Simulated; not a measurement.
# The substitutional impurity Te_N in GaN (F-43m) at charge −1

How does the lattice of GaN (F-43m) respond to Te_N at charge −1, and which states lie at the filling edge? The model is a cell of 54 host atoms with 1 N taken out and 1 Te put in.

Main program and level: unnamed code; plane-wave PAW DFT, r2SCAN; relaxation and single points of a defect supercell at fixed charge in a uniform background.

## (1) Starting point

The cell holds 54 atoms: 27 Ga, 26 N and 1 Te. Cell: a = 9.542 Å, b = 9.542 Å, c = 9.542 Å, α = 60.0°, β = 60.0°, γ = 60.0°. It derives from GaN (space group F-43m). Nearest the centre at fractional (0.417, 0.417, 0.417): Te28 at 0.00 Å, Ga29 at 1.95 Å, Ga45 at 1.95 Å, Ga33 at 1.95 Å, Ga27 at 1.95 Å, N46 at 3.18 Å, N34 at 3.18 Å, N16 at 3.18 Å. The cell carries charge −1.

Coordinates:

```xyz
54
Lattice="0.0000 6.7473 6.7473 6.7473 0.0000 6.7473 6.7473 6.7473 0.0000" Properties=species:S:1:pos:R:3 pbc="T T T"
Ga    0.0000    0.0000    0.0000
N     1.1245    1.1245    1.1245
Ga    2.2491    2.2491    0.0000
N     3.3736    3.3736    1.1245
Ga    4.4982    4.4982    0.0000
N     5.6227    5.6227    1.1245
Ga    2.2491    0.0000    2.2491
N     3.3736    1.1245    3.3736
Ga    4.4982    2.2491    2.2491
N     5.6227    3.3736    3.3736
Ga    6.7473    4.4982    2.2491
N     7.8718    5.6227    3.3736
Ga    4.4982    0.0000    4.4982
N     5.6227    1.1245    5.6227
Ga    6.7473    2.2491    4.4982
N     7.8718    3.3736    5.6227
Ga    8.9964    4.4982    4.4982
N    10.1209    5.6227    5.6227
Ga    0.0000    2.2491    2.2491
N     1.1245    3.3736    3.3736
Ga    2.2491    4.4982    2.2491
N     3.3736    5.6227    3.3736
Ga    4.4982    6.7473    2.2491
N     5.6227    7.8718    3.3736
Ga    2.2491    2.2491    4.4982
N     3.3736    3.3736    5.6227
Ga    4.4982    4.4982    4.4982
Te    5.6227    5.6227    5.6227
Ga    6.7473    6.7473    4.4982
N     7.8718    7.8718    5.6227
Ga    4.4982    2.2491    6.7473
N     5.6227    3.3736    7.8718
Ga    6.7473    4.4982    6.7473
N     7.8718    5.6227    7.8718
Ga    8.9964    6.7473    6.7473
N    10.1209    7.8718    7.8718
Ga    0.0000    4.4982    4.4982
N     1.1245    5.6227    5.6227
Ga    2.2491    6.7473    4.4982
N     3.3736    7.8718    5.6227
Ga    4.4982    8.9964    4.4982
N     5.6227   10.1209    5.6227
Ga    2.2491    4.4982    6.7473
N     3.3736    5.6227    7.8718
Ga    4.4982    6.7473    6.7473
N     5.6227    7.8718    7.8718
Ga    6.7473    8.9964    6.7473
N     7.8718   10.1209    7.8718
Ga    4.4982    4.4982    8.9964
N     5.6227    5.6227   10.1209
Ga    6.7473    6.7473    8.9964
N     7.8718    7.8718   10.1209
Ga    8.9964    8.9964    8.9964
N    10.1209   10.1209   10.1209
```

Known beforehand: the electronic dielectric constant, 6.00, and the static one, 10.56, computed on the host (DFPT, PBEsol, on the r2SCAN cell), and a cell off the functional's own equilibrium shifts the ionic part.

The cell's shortest repeat is 9.5 Å.

The total moment is held at 2 μB.

## (2) Geometry, r2SCAN

Random displacements of about 0.05 Å break the site symmetry at the start, so that the relaxation can reach a distorted minimum if there is one. Forces are taken on a 2×2×2 shifted mesh. The cell holds 1 electron more than the neutral one, with a uniform background that keeps it neutral on the whole. The moment is locked at 2 μB to get this spin state; other moments, where tried, are runs of their own.

Input file qm1_M2.relax/input.yaml:

```yaml
crystal:
  lattice:
    - [0.0, 2.24909694, 2.24909694]
    - [2.24909694, 0.0, 2.24909694]
    - [2.24909694, 2.24909694, 0.0]
  atoms:
    - { symbol: Ga, position: [0.0, 0.0, 0.0] }
    - { symbol: "N", position: [0.25, 0.25, 0.25] }
  supercell: [3, 3, 3]
  defects: [{ substitution: { at: 27, symbol: Te } }]
total_charge: -1
basis:
  ecutwfc: 500
  xc_grid: 2
hamiltonian:
  xc: r2scan
  pseudopotentials: { kind: paw, paw: { folder: soft_1 } }
kpoints:
  mp_grid: { grid: [2, 2, 2], shift: [0.5, 0.5, 0.5] }
magnetization:
  spin_polarized: true
  initial_magnetization: 2
  spin_locking: { lock_magnetization: hard }
scf:
  occupations: { method: fixed }
  max_iter: 100
output:
  forces: true
  charged_corrections: { epsilon: 6.0, static_epsilon: 10.56 }
relax:
  f_tol: 0.02
  max_steps: 80
  random_displacement: { amplitude: 0.05, seed: 3450 }
checkpoint:
  write: "../qm1_M2.relax.run"
  compress: false
  write_wavefunctions: true
  write_every: 100000
```

Launch:

```
$ dft run input.yaml --threads 4 --pin off --max-ram 15073MiB --backend cpu --events-out ev --progress --plain --runs-dir out
```

Numbers of over 12 decimals in the logs are rounded to 6 here.

The log of the run:

```text
[... repeated set-up lines and file paths are left out, and long positions are rounded to six places ...]
Warning: This run holds its total moment fixed (magnetization.spin_locking.lock_magnetization: hard) and mixes its density by anderson or broyden (scf.mixing.algorithm, typed or taken by auto). [...]
Engine: dft, aarch64-unknown-linux-gnu
Pseudopotentials: kind: paw
Pseudopotential: Ga, paw, valence charge 13, recommended cutoff 500 eV (meta_gga), soft_1/Ga.paw
Pseudopotential: N, paw, valence charge 5, recommended cutoff 500 eV (meta_gga), soft_1/N.paw
Pseudopotential: Te, paw, valence charge 16, recommended cutoff 500 eV (meta_gga), soft_1/Te.paw
Functional definition: r2SCAN
  parameter k0 = 0.174
  parameter k1 = 0.065
  parameter a1 = 4.9479
  exchange = r2scan_x(k0 = k0, k1 = k1, a1 = a1)
  correlation = r2scan_c
Crystal: 54 atoms, lattice volume = 614.353 Å³
Basis set: ecut = 500 eV, 15593 PW (Γ), exchange–correlation on 144×144×144 points (8 copies of the dense FFT grid, shifted against one another)
Bands: 304, of which v1, the nominal top of the filled ones, is band 249 counted from 1 (248 counted from 0)
Symmetry: 1 space group operations
k-points: 4 of 8 (time reversal used)
Non-local potential: Ga, projectors of the file, l = 0: 2, l = 1: 2, l = 2: 3, l = 3: 1
Non-local potential: N, projectors of the file, l = 0: 2, l = 1: 2, l = 2: 1
Non-local potential: Te, projectors of the file, l = 0: 2, l = 1: 2, l = 2: 2, l = 3: 1
PAW form: soft (Blöchl's): semilocal exchange-correlation on the pseudo side does not see the compensation charge
PAW frozen core: Ga, regenerated for the run's functional (the file was generated under x = pbe(κ = 0.804, μ = 0.219515), c = pbe(β = 0.066725))
PAW frozen core: N, regenerated for the run's functional (the file was generated under x = pbe(κ = 0.804, μ = 0.219515), c = pbe(β = 0.066725))
PAW frozen core: Te, regenerated for the run's functional (the file was generated under x = pbe(κ = 0.804, μ = 0.219515), c = pbe(β = 0.066725))
PAW one-centre angular grid: Ga, 590 points (default); XC on 160 Gauss nodes
PAW one-centre angular grid: N, 302 points (default); XC on 160 Gauss nodes
PAW one-centre angular grid: Te, 590 points (default); XC on 160 Gauss nodes
Initial density: superposition of atomic densities (chi_scale 0.1, normalization cell, long waves kept (reshape's long-wave potential 0.14 eV rms))
Starting moments: Σ|m| = 2 μB on 54 of 54 sites
Initial wavefunctions: pseudopotential atomic-orbital guess
Functional: x = r2scan, c = r2scan; τ floored in thin density (d = 2e-4 eV/Å³)
SCF iter   1: F=—  HF=-119347.108263 eV  |F-HF|=—  |Δ(HF+E_count)|=         —  Δρ=5.63e-2 (↑5.19e-2 ↓5.63e-2)  dr2=6.17e1  dr2_τ=1.92e0  dr2_m=8.44e-2  M=2.000 μB ∫|m|=2.008 μB  β_m=1.20  ethr=3.10e-3  ⟨swp⟩=5.0  Hψ=8456  notcnv=0  defer=404
preconditioner: auto → Resta (q_TF=auto, 2.634 Å⁻¹)  ε∞=4.4  [insulator: Δε(μ)=0.016 eV  Ē_g=17.826 eV  n_scr=180 (ndim 8)  ℏωp=33.1 eV  f_vac=0.000  ε∞_Penn≈4.4]
spin=Collinear: Resta preconditioning applied to the charge; magnetization (m = ρ↑ − ρ↓) channel mixes plain (no charge-response kernel on spin).
SCF iter   2: F=—  HF=-119338.230405 eV  |F-HF|=—  |Δ(HF+E_count)|=    8.88e0  Δρ=3.47e-2 (↑3.47e-2 ↓3.39e-2)  dr2=2.14e1  dr2_τ=9.37e-2  dr2_m=2.58e-3  M=2.000 μB ∫|m|=2.039 μB  β_m=1.20  ethr=3.10e-3  ⟨swp⟩=2.6  Hψ=3963  notcnv=0  defer=415  κ⁻¹=1.0e0(r=1)
SCF iter   3: F=—  HF=-119337.103348 eV  |F-HF|=—  |Δ(HF+E_count)|=    1.13e0  Δρ=1.69e-2 (↑1.60e-2 ↓1.69e-2)  dr2=3.55e0  dr2_τ=2.06e-2  dr2_m=3.94e-3  M=2.000 μB ∫|m|=2.058 μB  β_m=1.20  ethr=3.10e-3  ⟨swp⟩=2.1  Hψ=3597  notcnv=0  defer=411  κ⁻¹=7.9e-2(r=2)
SCF iter   4: F=—  HF=-119337.242790 eV  |F-HF|=—  |Δ(HF+E_count)|=   1.39e-1  Δρ=9.57e-3 (↑9.57e-3 ↓9.20e-3)  dr2=1.16e0  dr2_τ=1.10e-2  dr2_m=9.63e-4  M=2.000 μB ∫|m|=2.056 μB  β_m=1.20  ethr=7.13e-4  ⟨swp⟩=2.0  Hψ=2380  notcnv=0  defer=423  κ⁻¹=1.1e-2(r=3)
SCF iter   5: F=—  HF=-119337.210676 eV  |F-HF|=—  |Δ(HF+E_count)|=   3.21e-2  Δρ=2.24e-3 (↑2.24e-3 ↓1.62e-3)  dr2=4.71e-2  dr2_τ=3.74e-4  dr2_m=1.47e-3  M=2.000 μB ∫|m|=2.055 μB  β_m=1.20  ethr=2.33e-4  ⟨swp⟩=2.9  Hψ=4016  notcnv=0  defer=423  κ⁻¹=6.5e-4(r=4)
SCF iter   6: F=—  HF=-119337.233523 eV  |F-HF|=—  |Δ(HF+E_count)|=   2.28e-2  Δρ=1.64e-3 (↑1.52e-3 ↓1.64e-3)  dr2=2.68e-2  dr2_τ=1.77e-4  dr2_m=4.81e-5  M=2.000 μB ∫|m|=2.062 μB  β_m=1.20  ethr=9.46e-6  ⟨swp⟩=2.5  Hψ=2062  notcnv=0  defer=424  κ⁻¹=1.3e-4(r=5)
SCF iter   7: F=—  HF=-119337.259534 eV  |F-HF|=—  |Δ(HF+E_count)|=   2.60e-2  Δρ=3.71e-4 (↑2.96e-4 ↓3.71e-4)  dr2=1.52e-3  dr2_τ=1.03e-5  dr2_m=2.97e-5  M=2.000 μB ∫|m|=2.064 μB  β_m=1.20  ethr=5.39e-6  ⟨swp⟩=2.6  Hψ=4009  notcnv=0  defer=424  κ⁻¹=7.5e-6(r=6)
SCF iter   8: F=—  HF=-119337.259341 eV  |F-HF|=—  |Δ(HF+E_count)|=   1.93e-4  Δρ=1.79e-4 (↑1.79e-4 ↓1.66e-4)  dr2=4.05e-4  dr2_τ=2.66e-6  dr2_m=1.90e-6  M=2.000 μB ∫|m|=2.060 μB  β_m=1.20  ethr=3.06e-7  ⟨swp⟩=2.0  Hψ=3085  notcnv=0  defer=424  κ⁻¹=4.5e-6(r=7)
SCF iter   9: F=—  HF=-119337.259495 eV  |F-HF|=—  |Δ(HF+E_count)|=   1.54e-4  Δρ=8.08e-5 (↑7.10e-5 ↓8.08e-5)  dr2=6.05e-5  dr2_τ=7.35e-7  dr2_m=1.28e-6  M=2.000 μB ∫|m|=2.061 μB  β_m=1.20  ethr=8.14e-8  ⟨swp⟩=2.1  Hψ=3988  notcnv=0  defer=424  κ⁻¹=1.8e-6(r=8)
SCF iter  10: F=—  HF=-119337.259640 eV  |F-HF|=—  |Δ(HF+E_count)|=   1.44e-4  Δρ=3.67e-5 (↑3.67e-5 ↓2.99e-5)  dr2=9.29e-6  dr2_τ=1.16e-7  dr2_m=2.72e-7  M=2.000 μB ∫|m|=2.061 μB  β_m=1.20  ethr=2.01e-9  ⟨swp⟩=3.0  Hψ=9489  notcnv=0  κ⁻¹=7.5e-7(r=8)
SCF iter  11: F=-119337.259685 eV  HF=-119337.259671 eV  |F-HF|=1.44e-5  |Δ(HF+E_count)|=   3.09e-5  Δρ=2.28e-5 (↑2.18e-5 ↓2.28e-5)  dr2=4.27e-6  dr2_τ=4.18e-8  dr2_m=1.41e-8  M=2.000 μB ∫|m|=2.061 μB  ethr=1.87e-9  ⟨swp⟩=3.4  Hψ=6451  notcnv=0
SCF 1 converged in 11 iterations: F = -119337.259685 eV  dr2 = 4.27e-6
  greatest PAW one-centre occupation: 0.999 electrons in one spin orbital (limit 2), on the Te atom at site 27 (counted from 0), in its partial waves of l = 2
relax step   1: F+E_penalty+E_count = -119337.25968520 eV  Δ(F+E_penalty+E_count) = +0.000e0 eV  max|allowed force component| = 1.139e1 eV/Å  Δτ_max = 0.0000 Å  (11 SCF iters, dr2 threshold 1.00e-5 eV, accepted)
[... the SCF cycles and remarks between the steps are left out from here to the last step ...]
relax step   2: F+E_penalty+E_count = -119346.49642151 eV  Δ(F+E_penalty+E_count) = -9.237e0 eV  max|allowed force component| = 4.542e0 eV/Å  Δτ_max = 0.1977 Å  (8 SCF iters, dr2 threshold 1.00e-4 eV, accepted)
[...]
SCF iter   1: F=—  HF=-119351.271567 eV  |F-HF|=—  |Δ(HF+E_count)|=         —  Δρ=1.16e-4 (↑1.03e-4 ↓1.16e-4)  dr2=1.21e-4  dr2_τ=9.29e-5  dr2_m=2.19e-6  M=2.000 μB ∫|m|=2.164 μB  β_m=1.20  ethr=2.56e-7  ⟨swp⟩=4.0  Hψ=5528  notcnv=0  defer=424
SCF iter   2: F=—  HF=-119351.271681 eV  |F-HF|=—  |Δ(HF+E_count)|=   1.14e-4  Δρ=7.83e-5 (↑7.83e-5 ↓7.50e-5)  dr2=5.42e-5  dr2_τ=1.30e-7  dr2_m=6.97e-8  M=2.000 μB ∫|m|=2.164 μB  β_m=1.20  ethr=2.42e-8  ⟨swp⟩=2.0  Hψ=4624  notcnv=0  defer=402  κ⁻¹=1.0e0(r=1)
SCF iter   3: F=—  HF=-119351.271654 eV  |F-HF|=—  |Δ(HF+E_count)|=   2.76e-5  Δρ=4.36e-5 (↑4.09e-5 ↓4.36e-5)  dr2=1.73e-5  dr2_τ=5.64e-8  dr2_m=3.31e-8  M=2.000 μB ∫|m|=2.164 μB  β_m=1.20  ethr=1.09e-8  ⟨swp⟩=2.0  Hψ=3138  notcnv=0  defer=402  κ⁻¹=8.7e-2(r=2)
SCF iter   4: F=—  HF=-119351.271654 eV  |F-HF|=—  |Δ(HF+E_count)|=   6.36e-7  Δρ=7.96e-6 (↑7.75e-6 ↓7.96e-6)  dr2=1.45e-6  dr2_τ=6.90e-9  dr2_m=1.35e-8  M=2.000 μB ∫|m|=2.164 μB  β_m=1.20  ethr=3.48e-9  ⟨swp⟩=2.0  Hψ=3821  notcnv=0  defer=402  κ⁻¹=3.7e-3(r=3)
SCF iter   5: F=—  HF=-119351.271655 eV  |F-HF|=—  |Δ(HF+E_count)|=   5.06e-7  Δρ=5.35e-6 (↑5.35e-6 ↓4.86e-6)  dr2=6.19e-7  dr2_τ=2.30e-9  dr2_m=4.50e-9  M=2.000 μB ∫|m|=2.164 μB  β_m=1.20  ethr=2.91e-10  ⟨swp⟩=2.2  Hψ=3559  notcnv=0  defer=402  κ⁻¹=1.7e-3(r=4)
SCF iter   6: F=—  HF=-119351.271655 eV  |F-HF|=—  |Δ(HF+E_count)|=   2.10e-7  Δρ=2.78e-6 (↑2.56e-6 ↓2.78e-6)  dr2=1.58e-7  dr2_τ=7.39e-10  dr2_m=1.61e-9  M=2.000 μB ∫|m|=2.164 μB  β_m=1.20  ethr=1.24e-10  ⟨swp⟩=2.0  Hψ=3233  notcnv=0  defer=402  κ⁻¹=4.1e-4(r=5)
SCF iter   7: F=-119351.271655 eV  HF=-119351.271655 eV  |F-HF|=4.85e-9  |Δ(HF+E_count)|=   2.04e-9  Δρ=1.01e-6 (↑1.01e-6 ↓9.06e-7)  dr2=1.91e-8  dr2_τ=1.26e-10  dr2_m=3.49e-10  M=2.000 μB ∫|m|=2.164 μB  ethr=2.01e-11  ⟨swp⟩=3.4  Hψ=6452  notcnv=0
SCF 9 converged in 7 iterations: F = -119351.271655 eV  dr2 = 1.91e-8
relax step   9: F+E_penalty+E_count = -119351.27165522 eV  Δ(F+E_penalty+E_count) = -1.856e-4 eV  max|allowed force component| = 6.266e-3 eV/Å  Δτ_max = 0.0017 Å  (7 SCF iters, accepted)
NSCF: frozen V_eff on 4 k-points
the band table was solved once a step of the walk had ended and its energy, with any forces and stress, was formed, with the checks that follow a solve (9414 applications of the Hamiltonian). They found nothing against the state; [...]
iter 1 solved again at ethr=3.83e-12 eV; its pass at ethr=3.10e-3 eV (dr2=1.91e-8 eV) is discarded
SCF iter   1: F=—  HF=-119351.271655 eV  |F-HF|=—  |Δ(HF+E_count)|=         —  Δρ=1.01e-6 (↑1.01e-6 ↓9.06e-7)  dr2=1.91e-8  dr2_τ=1.25e-10  dr2_m=3.49e-10  M=2.000 μB ∫|m|=2.164 μB  β_m=1.20  ethr=3.83e-12  ⟨swp⟩=2.0  Hψ=8679  notcnv=0
SCF iter   2: F=-119351.271655 eV  HF=-119351.271655 eV  |F-HF|=4.23e-9  |Δ(HF+E_count)|=   4.45e-9  Δρ=6.72e-7 (↑6.32e-7 ↓6.72e-7)  dr2=1.00e-8  dr2_τ=4.14e-11  dr2_m=1.86e-11  M=2.000 μB ∫|m|=2.164 μB  ethr=3.83e-12  ⟨swp⟩=2.5  Hψ=4463  notcnv=0
SCF 10 converged in 2 iterations: F = -119351.271655 eV  dr2 = 1.00e-8
NSCF: frozen V_eff on 4 k-points
the band table was solved once a step of the walk had ended and its energy, with any forces and stress, was formed, with the checks that follow a solve (7297 applications of the Hamiltonian). They found nothing against the state; [...]
SCF converged after 2 iterations
Stability not checked: this state was not tested for a lower state beside it, because the mixer in use, unlike msr1, does not test its closes by its own steps (another_mixer; see scf.mixing.algorithm and scf.lower_state_search)
Magnetization: 2.0000 μB (250.0000 up, 248.0000 down)
Absolute magnetization: 2.1743 μB (∫|ρ↑−ρ↓|, with the PAW one-centre terms)
Spin contamination: 0.0073 ħ² per cell (⟨S²⟩ above its minimum at these occupations)
Per-site moments (μB) at R_I (Å): [(0.00188305, 0.796582), (0.042028, 0.795038), (0.00371166, 0.781437), [... 51 left out ...]
Free energy (F): -119351.271655 eV
Harris-Foulkes:  -119351.271655 eV  (|F-HF|=4.23e-9)
Internal energy: -119351.271655 eV  (E = F + TS)
E sigma→0 (E₀):  -119351.271655 eV
Fermi energy:    12.935264 (↑ 13.111839, ↓ 10.493676) eV
--- Per-component energies (eV) ---
  E_band       = -403.873420
  E_kinetic    = 6593.446783
  E_local      = -38820.180584  (includes V_loc(G=0)·N_el)
  E_nonlocal   = -1394.536856
  E_hartree    = 24722.344193
  E_xc         = -3208.475857
  E_vxc        = -3843.330345  (∫ρ·V_xc dr)
  E_paw        = -62385.136023  (= ΣΔE_a)
  E_vpaw       = -12593.898244  (= ΣTr[D̂ρ^β])
  E_aug_tail   = 0.000660  (compensation charges beyond the density's cutoff)
  E_vtau       = 209.937402  (kinetic-family band-sum trace: ∫τ·v_τ [+ j·A + Jᵃ·Aᵃ] dr)
  E_ewald      = -44840.617395
  E_core_change = -18.116575  (= ΣΔE_core)
  E_smearing   = -0.000000  (= −TS)
  E_closure    = -0.000000  (closes the sum)
  E_deformation_potential = -18.652573  (in the stress; not in F)
  Σ components = -119351.271655   (vs F -119351.271655, Δ=0.00e0)
--- Forces (eV/Å), atoms counted from 1 ---
  atom   1  Ga     0.00215663     0.00034271    -0.00149722
  atom   2  N     -0.00124743    -0.00064900     0.00374899
  [... 9 atoms left out ...]
  atom  12  N     -0.00172993     0.00012550     0.00088241
  [... 3 atoms left out ...]
  atom  16  N     -0.00029860    -0.00083367    -0.00179590
  [... 10 atoms left out ...]
  atom  27  Ga     0.00014320     0.00282012     0.00221974
  atom  28  Te    -0.00365589    -0.00027345     0.00121558
  atom  29  Ga    -0.00212439    -0.00065303     0.00119196
  atom  30  N      0.00048528     0.00078866     0.00048938
  [... 2 atoms left out ...]
  atom  33  Ga    -0.00120870    -0.00018265    -0.00165360
  atom  34  N      0.00308487     0.00028539     0.00261809
  [... 10 atoms left out ...]
  atom  45  Ga    -0.00076726    -0.00265442    -0.00018896
  atom  46  N     -0.00044999     0.00395016     0.00335399
  [... 8 atoms left out ...]
  max |Σ_I F_I| component: 5.83e-3 eV/Å
--- Charged-cell corrections in eV (Makov–Payne, q = -1.000 e, ε = 10.560) ---
  F (periodic)     = -119351.271655  (uncorrected; the corrections below are reported, never added to it)
  E_corr1          = +0.231646  (monopole, q²α_M/2εL)
  F Makov-Payne    = -119351.040009  (F + E_corr1; no measured alignment; for a localised charge, not one spread in a band: unchecked)
  no potential alignment in this run, which stands beside a crystal: run the host's input off dft write-host-input, and read the two finished runs by dft place-levels (neither reads a slab, a wire or a sheet, whose cell leaves a vacuum)
--- Band table (eV; the first three rows and the last of 8) ---
  k-point 0 ↑: bands = ["-26.1006", "-26.0797", "-26.0607", "-26.0465", [... 296 left out ...] "19.6770", "19.9976", "20.0916", "20.3243"]
  k-point 1 ↑: bands = ["-26.1006", "-26.0797", "-26.0607", "-26.0465", [... 296 left out ...] "19.4814", "19.6722", "19.7583", "19.9260"]
  [... further k-points left out ...]
--- Relaxed structure (9 steps of the walk, 8 accepted, 0 SCFs on fresh bases) ---
  F+E_penalty+E_count = -119351.27165522 eV   max|allowed force component| = 6.266e-3 eV/Å
  atoms:
    - { symbol: Ga, position: [0.000156, 2.2120359145577425e-5, -0.000427] }
    - { symbol: N, position: [0.080567, 0.080474, 0.086528] }
    [... 9 atoms left out ...]
    - { symbol: N, position: [0.068709, 0.423345, 0.753205] }
    [... 3 atoms left out ...]
    - { symbol: N, position: [0.076926, 0.756226, 0.416751] }
    [... 10 atoms left out ...]
    - { symbol: Ga, position: [0.308255, 0.308154, 0.305541] }
    - { symbol: Te, position: [0.404804, 0.404725, 0.428451] }
    - { symbol: Ga, position: [0.308345, 0.308209, 0.744445] }
    - { symbol: N, position: [0.422408, 0.422275, 0.753247] }
    [... 2 atoms left out ...]
    - { symbol: Ga, position: [0.319659, 0.712176, 0.317405] }
    - { symbol: N, position: [0.417282, 0.757148, 0.415950] }
    [... 10 atoms left out ...]
    - { symbol: Ga, position: [0.712269, 0.319515, 0.317452] }
    - { symbol: N, position: [0.757277, 0.417155, 0.415950] }
    [... 8 atoms left out ...]
```

Wall time 24 min (4 threads of Arm Neoverse V1, shared host); peak memory 6.3 GiB.

The steps of the relaxation:

```csv
step,energy less that of the first step (eV),largest force component (eV/Å)
1,0.0000,11.3908
2,-9.2367,4.5422
3,-13.2116,1.4433
4,-13.8103,0.6361
5,-13.8978,0.7392
6,-13.9872,0.1890
7,-13.8381,0.6589
8,-14.0118,0.0332
9,-14.0120,0.0063
```

Relaxation step 7 was tried and not accepted.

The atoms that moved most (Å, from the sites as typed, ahead of the random displacement):

```csv
atom,dx,dy,dz,length
Ga27,-0.357,-0.357,-0.338,0.607
Ga29,0.356,0.356,-0.337,0.605
Ga33,0.200,-0.200,0.216,0.356
Ga45,-0.200,0.200,0.216,0.356
Te28,-0.001,-0.001,-0.159,0.159
N26,-0.061,-0.061,0.078,0.116
N30,0.060,0.060,0.078,0.116
N22,-0.067,0.078,-0.052,0.115
```

The largest force component ends at 0.0063 eV/Å, within the tolerance of 0.02 eV/Å. The energy fell by 14.01 eV, counted from the randomly displaced start.

Neighbours of Te28 at the end:

```csv
atom,distance (Å)
Ga33,2.400
Ga45,2.400
Ga29,2.466
Ga27,2.466
N10,3.155
N22,3.156
N12,3.156
N24,3.157
```

(Continued in part 2 of 2.)

[Logs are printed without paths, hosts, clocks, repeated set-up lines and the standing remarks that a program may print on its own settings, such as how far it seeks lower states.]

[Hosts, paths, dates, database ids (printed as entryN), source tags and the programs' standing remarks are cut or masked in the printed files.]

[A defect's name tells the site on which it was built; relaxed atoms can leave that site.]

[For some hosts the program warned that the k-mesh of the response run may be too coarse for force constants and the static dielectric constant; such warnings are not shown here.]
